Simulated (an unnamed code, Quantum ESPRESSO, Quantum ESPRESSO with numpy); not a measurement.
# Quantum ESPRESSO and the unnamed code on the carriers of CdF2, part 2 of 4

Wanted: the same band-edge quantities of CdF2 from two programs at one cell.

Quantum ESPRESSO 7.5 and the unnamed code; DFT LDA, scalar-relativistic, plane waves, GBRV ultrasoft pseudopotentials (the session's first sound run).

So far. Step 2 (Ground state, Quantum ESPRESSO): At this level the gap is 2.93 eV on the k-mesh of the self-consistent run, which can miss the band edges.

**3. Bands over the whole zone, Quantum ESPRESSO**

Transport needs the bands over the whole zone. They are solved at fixed density on 18×18×18 points, with empty bands.

nscf.in

```
&control
  verbosity = 'high'
   calculation = 'nscf'
   prefix = 'x'
   outdir = './tmp'
   pseudo_dir = './pseudo'
/
&system
  nbnd = 22
   ibrav = 0
   nat = 3
   ntyp = 2
   ecutwfc = 45.0
   ecutrho = 270.0
   occupations = 'fixed'
/
&electrons
  diago_full_acc = .true.
  diago_thr_init = 1.0d-9
   conv_thr = 1.0d-12
   mixing_beta = 0.7
   electron_maxstep = 100
/
ATOMIC_SPECIES
 Cd    112.4140  Cd.upf
 F      18.9984  F.upf
CELL_PARAMETERS angstrom
     0.000000000    2.653749197    2.653749197
     2.653749197    0.000000000    2.653749197
     2.653749197    2.653749197    0.000000000
ATOMIC_POSITIONS crystal
 Cd     0.000000000   0.000000000   0.000000000
 F      0.250000000   0.250000000   0.250000000
 F      0.750000000   0.750000000   0.750000000
K_POINTS automatic
 18 18 18 0 0 0
```

Started as:

```sh
$ OMP_NUM_THREADS=1 mpirun -n 4 pw.x -nk 4 -in nscf.in > nscf.out
```

The log of the run:

```text
[banner, memory and clock lines left out]
Program PWSCF v.7.5

     Atomic positions and unit cell read from directory:
     ./tmp/x.save/

     Message from routine setup:
     using ibrav=0 with symmetry is DISCOURAGED, use correct ibrav instead

     G-vector sticks info

     bravais-lattice index     =            0
     lattice parameter (alat)  =       7.0921  a.u.
     unit-cell volume          =     252.2355 (a.u.)^3
     number of atoms/cell      =            3
     number of atomic types    =            2
     number of electrons       =        26.00
     number of Kohn-Sham states=           22
     kinetic-energy cutoff     =      45.0000  Ry
     charge density cutoff     =     270.0000  Ry
     Exchange-correlation=  SLA  PZ   NOGX NOGC
                           (   1   1   0   0   0   0   0)

     celldm(1)=   7.092082  celldm(2)=   0.000000  celldm(3)=   0.000000
     celldm(4)=   0.000000  celldm(5)=   0.000000  celldm(6)=   0.000000

     crystal axes: (cart. coord. in units of alat)
               a(1) = (   0.000000   0.707107   0.707107 )
               a(2) = (   0.707107   0.000000   0.707107 )
               a(3) = (   0.707107   0.707107   0.000000 )

     reciprocal axes: (cart. coord. in units 2 pi/alat)
               b(1) = ( -0.707107  0.707107  0.707107 )
               b(2) = (  0.707107 -0.707107  0.707107 )
               b(3) = (  0.707107  0.707107 -0.707107 )

     PseudoPot. # 1 for Cd read from file:
     ./pseudo/Cd.upf
     Pseudo is Ultrasoft + core correction, Zval = 12.0
     Using radial grid of  889 points,  6 beta functions with:
                l(1) =   0
                l(2) =   0
                l(3) =   1
                l(4) =   1
                l(5) =   2
                l(6) =   2
     Q(r) pseudized with  6 coefficients,  rinner =    1.000   1.000   1.000
                                                       1.000   1.000

     PseudoPot. # 2 for F  read from file:
     ./pseudo/F.upf
     Pseudo is Ultrasoft, Zval =  7.0
     Using radial grid of  799 points,  4 beta functions with:
                l(1) =   0
                l(2) =   0
                l(3) =   1
                l(4) =   1
     Q(r) pseudized with  8 coefficients,  rinner =    0.950   0.950   0.950

     atomic species   valence    mass     pseudopotential
     Cd               12.00   112.41400     Cd( 1.00)
     F                 7.00    18.99840     F ( 1.00)

     48 Sym. Ops., with inversion, found

   Cartesian axes

     site n.     atom                  positions (alat units)
         1        Cd     tau(   1) = (   0.0000000   0.0000000   0.0000000  )
         2        F      tau(   2) = (   0.3535534   0.3535534   0.3535534  )
         3        F      tau(   3) = (   1.0606602   1.0606602   1.0606602  )

   Crystallographic axes

     site n.     atom                  positions (cryst. coord.)
         1        Cd     tau(   1) = (  0.0000000  0.0000000  0.0000000  )
         2        F      tau(   2) = (  0.2500000  0.2500000  0.2500000  )
         3        F      tau(   3) = (  0.7500000  0.7500000  0.7500000  )

     number of k points=   195
                       cart. coord. in units 2pi/alat
        k(    1) = (   0.0000000   0.0000000   0.0000000), wk =   0.0003429
        k(    2) = (   0.0392837   0.0392837  -0.0392837), wk =   0.0027435
        k(    3) = (   0.0785674   0.0785674  -0.0785674), wk =   0.0027435
        k(    4) = (   0.1178511   0.1178511  -0.1178511), wk =   0.0027435
        k(    5) = (   0.1571348   0.1571348  -0.1571348), wk =   0.0027435
        k(    6) = (   0.1964186   0.1964186  -0.1964186), wk =   0.0027435
        [...]

                       cryst. coord.
        k(    1) = (   0.0000000   0.0000000   0.0000000), wk =   0.0003429
        k(    2) = (  -0.0000000  -0.0000000   0.0555556), wk =   0.0027435
        k(    3) = (  -0.0000000  -0.0000000   0.1111111), wk =   0.0027435
        k(    4) = (   0.0000000   0.0000000   0.1666667), wk =   0.0027435
        k(    5) = (  -0.0000000  -0.0000000   0.2222222), wk =   0.0027435
        k(    6) = (  -0.0000000  -0.0000000   0.2777778), wk =   0.0027435
        [...]

     Dense  grid:    18883 G-vectors     FFT dimensions: (  40,  40,  40)

     Smooth grid:    10177 G-vectors     FFT dimensions: (  32,  32,  32)

     The potential is recalculated from file :
     ./tmp/x.save/charge-density

     negative rho (up, down):  2.076E-02 0.000E+00
     Starting wfcs are   17 randomized atomic wfcs +    5 random wfcs

     Band Structure Calculation
     Davidson diagonalization with overlap

     Computing kpt #:     1  of    49 on this pool

     Computing kpt #:     2  of    49 on this pool

     Computing kpt #:     3  of    49 on this pool

     Computing kpt #:     4  of    49 on this pool

     Computing kpt #:     5  of    49 on this pool

     Computing kpt #:     6  of    49 on this pool

     Computing kpt #:     7  of    49 on this pool

     Computing kpt #:     8  of    49 on this pool

     Computing kpt #:     9  of    49 on this pool

     Computing kpt #:    10  of    49 on this pool

     Computing kpt #:    11  of    49 on this pool

     Computing kpt #:    12  of    49 on this pool

     Computing kpt #:    13  of    49 on this pool

     Computing kpt #:    14  of    49 on this pool

     Computing kpt #:    15  of    49 on this pool

     Computing kpt #:    16  of    49 on this pool

[...]
Computing kpt #:    42  of    49 on this pool

     Computing kpt #:    43  of    49 on this pool

     Computing kpt #:    44  of    49 on this pool

     Computing kpt #:    45  of    49 on this pool

     Computing kpt #:    46  of    49 on this pool

     Computing kpt #:    47  of    49 on this pool

     Computing kpt #:    48  of    49 on this pool

     Computing kpt #:    49  of    49 on this pool

     ethr =  1.00E-09,  avg # of iterations = 43.7

     End of band structure calculation

          k = 0.0000 0.0000 0.0000 (  1243 PWs)   bands (ev):

   -15.7672 -14.4531  -0.7940  -0.7940  -0.7940   0.7128   0.7128   3.8320
     3.8320   3.8320   4.6028   4.6028   4.6028   7.9056  17.4604  17.4604
    17.4604  22.4668  24.9564  24.9564  28.7026  28.7026

          k = 0.0393 0.0393-0.0393 (  1273 PWs)   bands (ev):

   -15.7553 -14.4637  -0.7800  -0.7800  -0.7558   0.7069   0.7069   3.7123
     3.8145   3.8145   4.5818   4.5996   4.5996   8.0378  17.2864  17.5120
    17.5120  22.7225  24.8575  24.8575  28.6761  28.6930

          k = 0.0786 0.0786-0.0786 (  1279 PWs)   bands (ev):

   -15.7205 -14.4946  -0.7398  -0.7398  -0.6433   0.6915   0.6915   3.4224
     3.7599   3.7599   4.4845   4.5934   4.5934   8.4029  16.8614  17.6631
    17.6631  23.3503  24.6081  24.6081  28.4731  28.6684

          k = 0.1179 0.1179-0.1179 (  1291 PWs)   bands (ev):

   -15.6645 -14.5440  -0.6784  -0.6784  -0.4629   0.6732   0.6732   3.0655
     3.6642   3.6642   4.2847   4.5911   4.5911   8.9323  16.3410  17.9017
    17.9017  24.0475  24.2951  24.2951  28.0208  28.6308

     [... levels at further points cut ...]
          k =-0.7071 0.3143-0.0000 (  1278 PWs)   bands (ev):

   -15.0775 -15.0220  -0.2334   0.2100   0.3787   0.4929   0.5725   1.3684
     2.2843   3.0715   3.5828   4.2450   4.9905  13.1392  16.1809  16.2897
    17.0484  21.1720  24.3341  26.0249  26.1677  29.7712

     highest occupied, lowest unoccupied level (ev):     4.9905    7.9056

     XML data file, pseudopotentials, collected wavefunctions
```

Numbers from this step:

```
gap on the band mesh : 2.915 eV
```

**4. Effective masses, Quantum ESPRESSO**

The curvature is taken from levels at small steps around each extremum, in 13 directions and at two step lengths.

bands.in, as its differences from nscf.in of step 3:

```diff
@@ -2,3 +2,3 @@
   verbosity = 'high'
-   calculation = 'nscf'
+   calculation = 'bands'
    prefix = 'x'
@@ -34,3 +34,12 @@
  F      0.750000000   0.750000000   0.750000000
-K_POINTS automatic
- 18 18 18 0 0 0
+K_POINTS crystal
+ 159
+   0.000000000  0.000000000  0.000000000 1
+   0.000000000  0.003378858  0.003378858 1
+   0.003378858  0.000000000  0.003378858 1
+   0.003378858  0.003378858  0.000000000 1
+   0.002389214  0.002389214  0.004778427 1
+  -0.002389214  0.002389214  0.000000000 1
+   0.002389214  0.004778427  0.002389214 1
+  -0.002389214  0.000000000  0.002389214 1
+      [... 151 more points cut here ...]
```

Started as:

```sh
$ OMP_NUM_THREADS=1 mpirun -n 4 pw.x -nk 4 -in bands.in > bands.out
```

The log of the run:

```text
[banner, memory and clock lines left out]
Program PWSCF v.7.5

     Atomic positions and unit cell read from directory:
     ./tmp/x.save/

     Message from routine setup:
     using ibrav=0 with symmetry is DISCOURAGED, use correct ibrav instead

     G-vector sticks info

     bravais-lattice index     =            0
     lattice parameter (alat)  =       7.0921  a.u.
     unit-cell volume          =     252.2355 (a.u.)^3
     number of atoms/cell      =            3
     number of atomic types    =            2
     number of electrons       =        26.00
     number of Kohn-Sham states=           22
     kinetic-energy cutoff     =      45.0000  Ry
     charge density cutoff     =     270.0000  Ry
     Exchange-correlation=  SLA  PZ   NOGX NOGC
                           (   1   1   0   0   0   0   0)

     celldm(1)=   7.092082  celldm(2)=   0.000000  celldm(3)=   0.000000
     celldm(4)=   0.000000  celldm(5)=   0.000000  celldm(6)=   0.000000

     crystal axes: (cart. coord. in units of alat)
               a(1) = (   0.000000   0.707107   0.707107 )
               a(2) = (   0.707107   0.000000   0.707107 )
               a(3) = (   0.707107   0.707107   0.000000 )

     reciprocal axes: (cart. coord. in units 2 pi/alat)
               b(1) = ( -0.707107  0.707107  0.707107 )
               b(2) = (  0.707107 -0.707107  0.707107 )
               b(3) = (  0.707107  0.707107 -0.707107 )

     PseudoPot. # 1 for Cd read from file:
     ./pseudo/Cd.upf
     Pseudo is Ultrasoft + core correction, Zval = 12.0
     Using radial grid of  889 points,  6 beta functions with:
                l(1) =   0
                l(2) =   0
                l(3) =   1
                l(4) =   1
                l(5) =   2
                l(6) =   2
     Q(r) pseudized with  6 coefficients,  rinner =    1.000   1.000   1.000
                                                       1.000   1.000

     PseudoPot. # 2 for F  read from file:
     ./pseudo/F.upf
     Pseudo is Ultrasoft, Zval =  7.0
     Using radial grid of  799 points,  4 beta functions with:
                l(1) =   0
                l(2) =   0
                l(3) =   1
                l(4) =   1
     Q(r) pseudized with  8 coefficients,  rinner =    0.950   0.950   0.950

     atomic species   valence    mass     pseudopotential
     Cd               12.00   112.41400     Cd( 1.00)
     F                 7.00    18.99840     F ( 1.00)

     48 Sym. Ops., with inversion, found

   Cartesian axes

     site n.     atom                  positions (alat units)
         1        Cd     tau(   1) = (   0.0000000   0.0000000   0.0000000  )
         2        F      tau(   2) = (   0.3535534   0.3535534   0.3535534  )
         3        F      tau(   3) = (   1.0606602   1.0606602   1.0606602  )

   Crystallographic axes

     site n.     atom                  positions (cryst. coord.)
         1        Cd     tau(   1) = (  0.0000000  0.0000000  0.0000000  )
         2        F      tau(   2) = (  0.2500000  0.2500000  0.2500000  )
         3        F      tau(   3) = (  0.7500000  0.7500000  0.7500000  )

     number of k points=   159
                       cart. coord. in units 2pi/alat
        k(    1) = (   0.0000000   0.0000000   0.0000000), wk =   0.0125786
        k(    2) = (   0.0047784  -0.0000000   0.0000000), wk =   0.0125786
        k(    3) = (  -0.0000000   0.0047784   0.0000000), wk =   0.0125786
        k(    4) = (   0.0000000  -0.0000000   0.0047784), wk =   0.0125786
        k(    5) = (   0.0033789   0.0033789   0.0000000), wk =   0.0125786
        k(    6) = (   0.0033789  -0.0033789   0.0000000), wk =   0.0125786
        [...]

                       cryst. coord.
        k(    1) = (   0.0000000   0.0000000   0.0000000), wk =   0.0125786
        k(    2) = (   0.0000000   0.0033789   0.0033789), wk =   0.0125786
        k(    3) = (   0.0033789   0.0000000   0.0033789), wk =   0.0125786
        k(    4) = (   0.0033789   0.0033789   0.0000000), wk =   0.0125786
        k(    5) = (   0.0023892   0.0023892   0.0047784), wk =   0.0125786
        k(    6) = (  -0.0023892   0.0023892   0.0000000), wk =   0.0125786
        [...]

     Dense  grid:    18883 G-vectors     FFT dimensions: (  40,  40,  40)

     Smooth grid:    10177 G-vectors     FFT dimensions: (  32,  32,  32)

     The potential is recalculated from file :
     ./tmp/x.save/charge-density

     negative rho (up, down):  2.076E-02 0.000E+00
     Starting wfcs are   17 randomized atomic wfcs +    5 random wfcs

     Band Structure Calculation
     Davidson diagonalization with overlap

     Computing kpt #:     1  of    40 on this pool

     Computing kpt #:     2  of    40 on this pool

     Computing kpt #:     3  of    40 on this pool

     Computing kpt #:     4  of    40 on this pool

     Computing kpt #:     5  of    40 on this pool

     Computing kpt #:     6  of    40 on this pool

     Computing kpt #:     7  of    40 on this pool

     Computing kpt #:     8  of    40 on this pool

     Computing kpt #:     9  of    40 on this pool

     Computing kpt #:    10  of    40 on this pool

     Computing kpt #:    11  of    40 on this pool

     Computing kpt #:    12  of    40 on this pool

     Computing kpt #:    13  of    40 on this pool

     Computing kpt #:    14  of    40 on this pool

     Computing kpt #:    15  of    40 on this pool

     Computing kpt #:    16  of    40 on this pool

[...]
Computing kpt #:    33  of    40 on this pool

     Computing kpt #:    34  of    40 on this pool
     c_bands:  2 eigenvalues not converged

     Computing kpt #:    35  of    40 on this pool
     c_bands:  1 eigenvalues not converged

     Computing kpt #:    36  of    40 on this pool

     Computing kpt #:    37  of    40 on this pool

     Computing kpt #:    38  of    40 on this pool

     Computing kpt #:    39  of    40 on this pool

     Computing kpt #:    40  of    40 on this pool

     ethr =  1.00E-09,  avg # of iterations = 54.6

     End of band structure calculation

          k = 0.0000 0.0000 0.0000 (  1243 PWs)   bands (ev):

   -15.7672 -14.4531  -0.7940  -0.7940  -0.7940   0.7128   0.7128   3.8320
     3.8320   3.8320   4.6028   4.6028   4.6028   7.9056  17.4604  17.4604
    17.4604  22.4668  24.9564  24.9564  28.7026  28.7026

          k = 0.0048-0.0000 0.0000 (  1243 PWs)   bands (ev):

   -15.7671 -14.4532  -0.7939  -0.7939  -0.7938   0.7127   0.7128   3.8314
     3.8318   3.8318   4.6028   4.6028   4.6028   7.9063  17.4595  17.4606
    17.4606  22.4681  24.9553  24.9565  28.7021  28.7028

          k =-0.0000 0.0048 0.0000 (  1243 PWs)   bands (ev):

   -15.7671 -14.4532  -0.7939  -0.7939  -0.7938   0.7127   0.7128   3.8314
     3.8318   3.8318   4.6028   4.6028   4.6028   7.9063  17.4595  17.4606
    17.4606  22.4681  24.9553  24.9565  28.7021  28.7028

          k = 0.0000-0.0000 0.0048 (  1243 PWs)   bands (ev):

   -15.7671 -14.4532  -0.7939  -0.7939  -0.7938   0.7127   0.7128   3.8314
     3.8318   3.8318   4.6028   4.6028   4.6028   7.9063  17.4595  17.4606
    17.4606  22.4681  24.9553  24.9565  28.7021  28.7028

     [... levels at further points cut ...]
          k = 0.0103-0.0103-0.0103 (  1249 PWs)   bands (ev):

   -15.7663 -14.4539  -0.7930  -0.7930  -0.7913   0.7124   0.7124   3.8231
     3.8308   3.8308   4.6017   4.6026   4.6026   7.9150  17.4476  17.4640
    17.4640  22.4854  24.9492  24.9492  28.7007  28.7019

     XML data file, pseudopotentials, collected wavefunctions
```

This step gave:

* gap: 2.913 eV
* least direct gap at the extrema: 3.303 eV

Principal masses from central differences at 0.008 and 0.03 1/Å; none where several bands meet, where no mass tensor could be fitted or where the gap at the point is too small for a parabola; 0.04 and 0.08 1/Å away from Γ, extrapolated to zero step, since the plane-wave count jumps with k. Band extrema:

```csv
band,point,k1,k2,k3,valleys in the zone,degeneracy,E - E_VBM (eV),direct gap there (eV),m1 (m_e),m2 (m_e),m3 (m_e),DOS mass of one valley (m_e),conductivity mass (m_e),non-parabolicity (1/eV)
conduction,Γ,0,0,0,1,1,2.913,3.303,0.366,0.366,0.366,0.366,0.366,-
valence,W,0.25,-0.5,-0.25,6,1,0,8.149,2.18,2.18,6.41,3.13,2.8,-
valence,Γ,0,0,0,1,3,-0.3903,3.303,-,-,-,-,-,-
```

Cartesian directions of the cell. Directional masses, by row:

| band | point | branch from the edge | offset from the edge (eV) | m along 100 (m_e) | m along 010 (m_e) | m along 001 (m_e) | m along 110 (m_e) | m along 101 (m_e) | m along 011 (m_e) | m along 111 (m_e) |
| --- | --- | --- | --- | --- | --- | --- | --- | --- | --- | --- |
| conduction | Γ | 1 | 0 | 0.366 | 0.366 | 0.366 | 0.366 | 0.366 | 0.366 | 0.366 |
| valence | W | 1 | 0 | 2.19 | 6.41 | 2.19 | 3.26 | 2.18 | 3.26 | 2.8 |
| valence | Γ | 1 | 0 | 14.3 | 14.3 | 14.3 | - | - | - | 14.1 |
| valence | Γ | 2 | 0 | 5.06 | 5.06 | 5.06 | 4.86 | 4.86 | 4.86 | 14.1 |
| valence | Γ | 3 | 0 | 5.06 | 5.06 | 5.06 | 3.87 | 3.87 | 3.87 | 3.01 |

The refined gap is 2.913 eV, 22 meV under the value on the ground-state mesh, which misses an extremum.

**5. Transport from the interpolated bands, Quantum ESPRESSO**

The bands are interpolated by star functions and summed on a fine mesh. With rigid bands and one relaxation time τ, the Seebeck coefficient is free of τ and the conductivities scale with it.

This step: DFT LDA, scalar-relativistic, plane waves, GBRV ultrasoft pseudopotentials (Quantum ESPRESSO with numpy post-processing).

Numbers from this step:

| Item | Value |
| --- | --- |
| hole density-of-states mass at 300 K | 11.2 m_e, all valleys |
| electron density-of-states mass at 300 K | 0.368 m_e, all valleys; rough where light |
| gap used | 2.913 eV |

Mean of the diagonal. Seebeck coefficient against n-type doping:

| n-type doping (cm^-3) | 300 K (μV/K) | 600 K (μV/K) | 900 K (μV/K) |
| --- | --- | --- | --- |
| 1.0e17 | -563 | -654 | -707 |
| 1.0e18 | -366 | -456 | -509 |
| 3.0e18 | -274 | -362 | -415 |
| 1.0e19 | -179 | -262 | -313 |
| 3.0e19 | -106 | -176 | -224 |
| 1.0e20 | -52.1 | -98.4 | -136 |
| 3.0e20 | -26.2 | -51.7 | -76 |
| 1.0e21 | -12.9 | -25.2 | - |

Mean of the diagonal. Table of Seebeck coefficient by p-type doping:

```csv
p-type doping (cm^-3),300 K (μV/K),600 K (μV/K),900 K (μV/K)
1.0e17,1000,1076,1118
1.0e18,802,878,920
3.0e18,707,783,825
1.0e19,604,680,722
3.0e19,509,585,627
1.0e20,406,481,523
3.0e20,313,387,429
1.0e21,215,284,326
```

Settings: bands on 18×18×18 points, 1247 star functions (5 a point), sums on 108×108×108; no shift of the gap.

(Part 2 of 4 ends here.)

[Launcher and loader lines and one remark on files are left out of these logs.]

[Logs are printed without paths, hosts, clocks, repeated set-up lines and the standing remarks that a program may print on its own settings, such as how far it seeks lower states.]

[Hosts, paths, dates, database ids (printed as entryN), source tags and the programs' standing remarks are cut or masked in the printed files.]
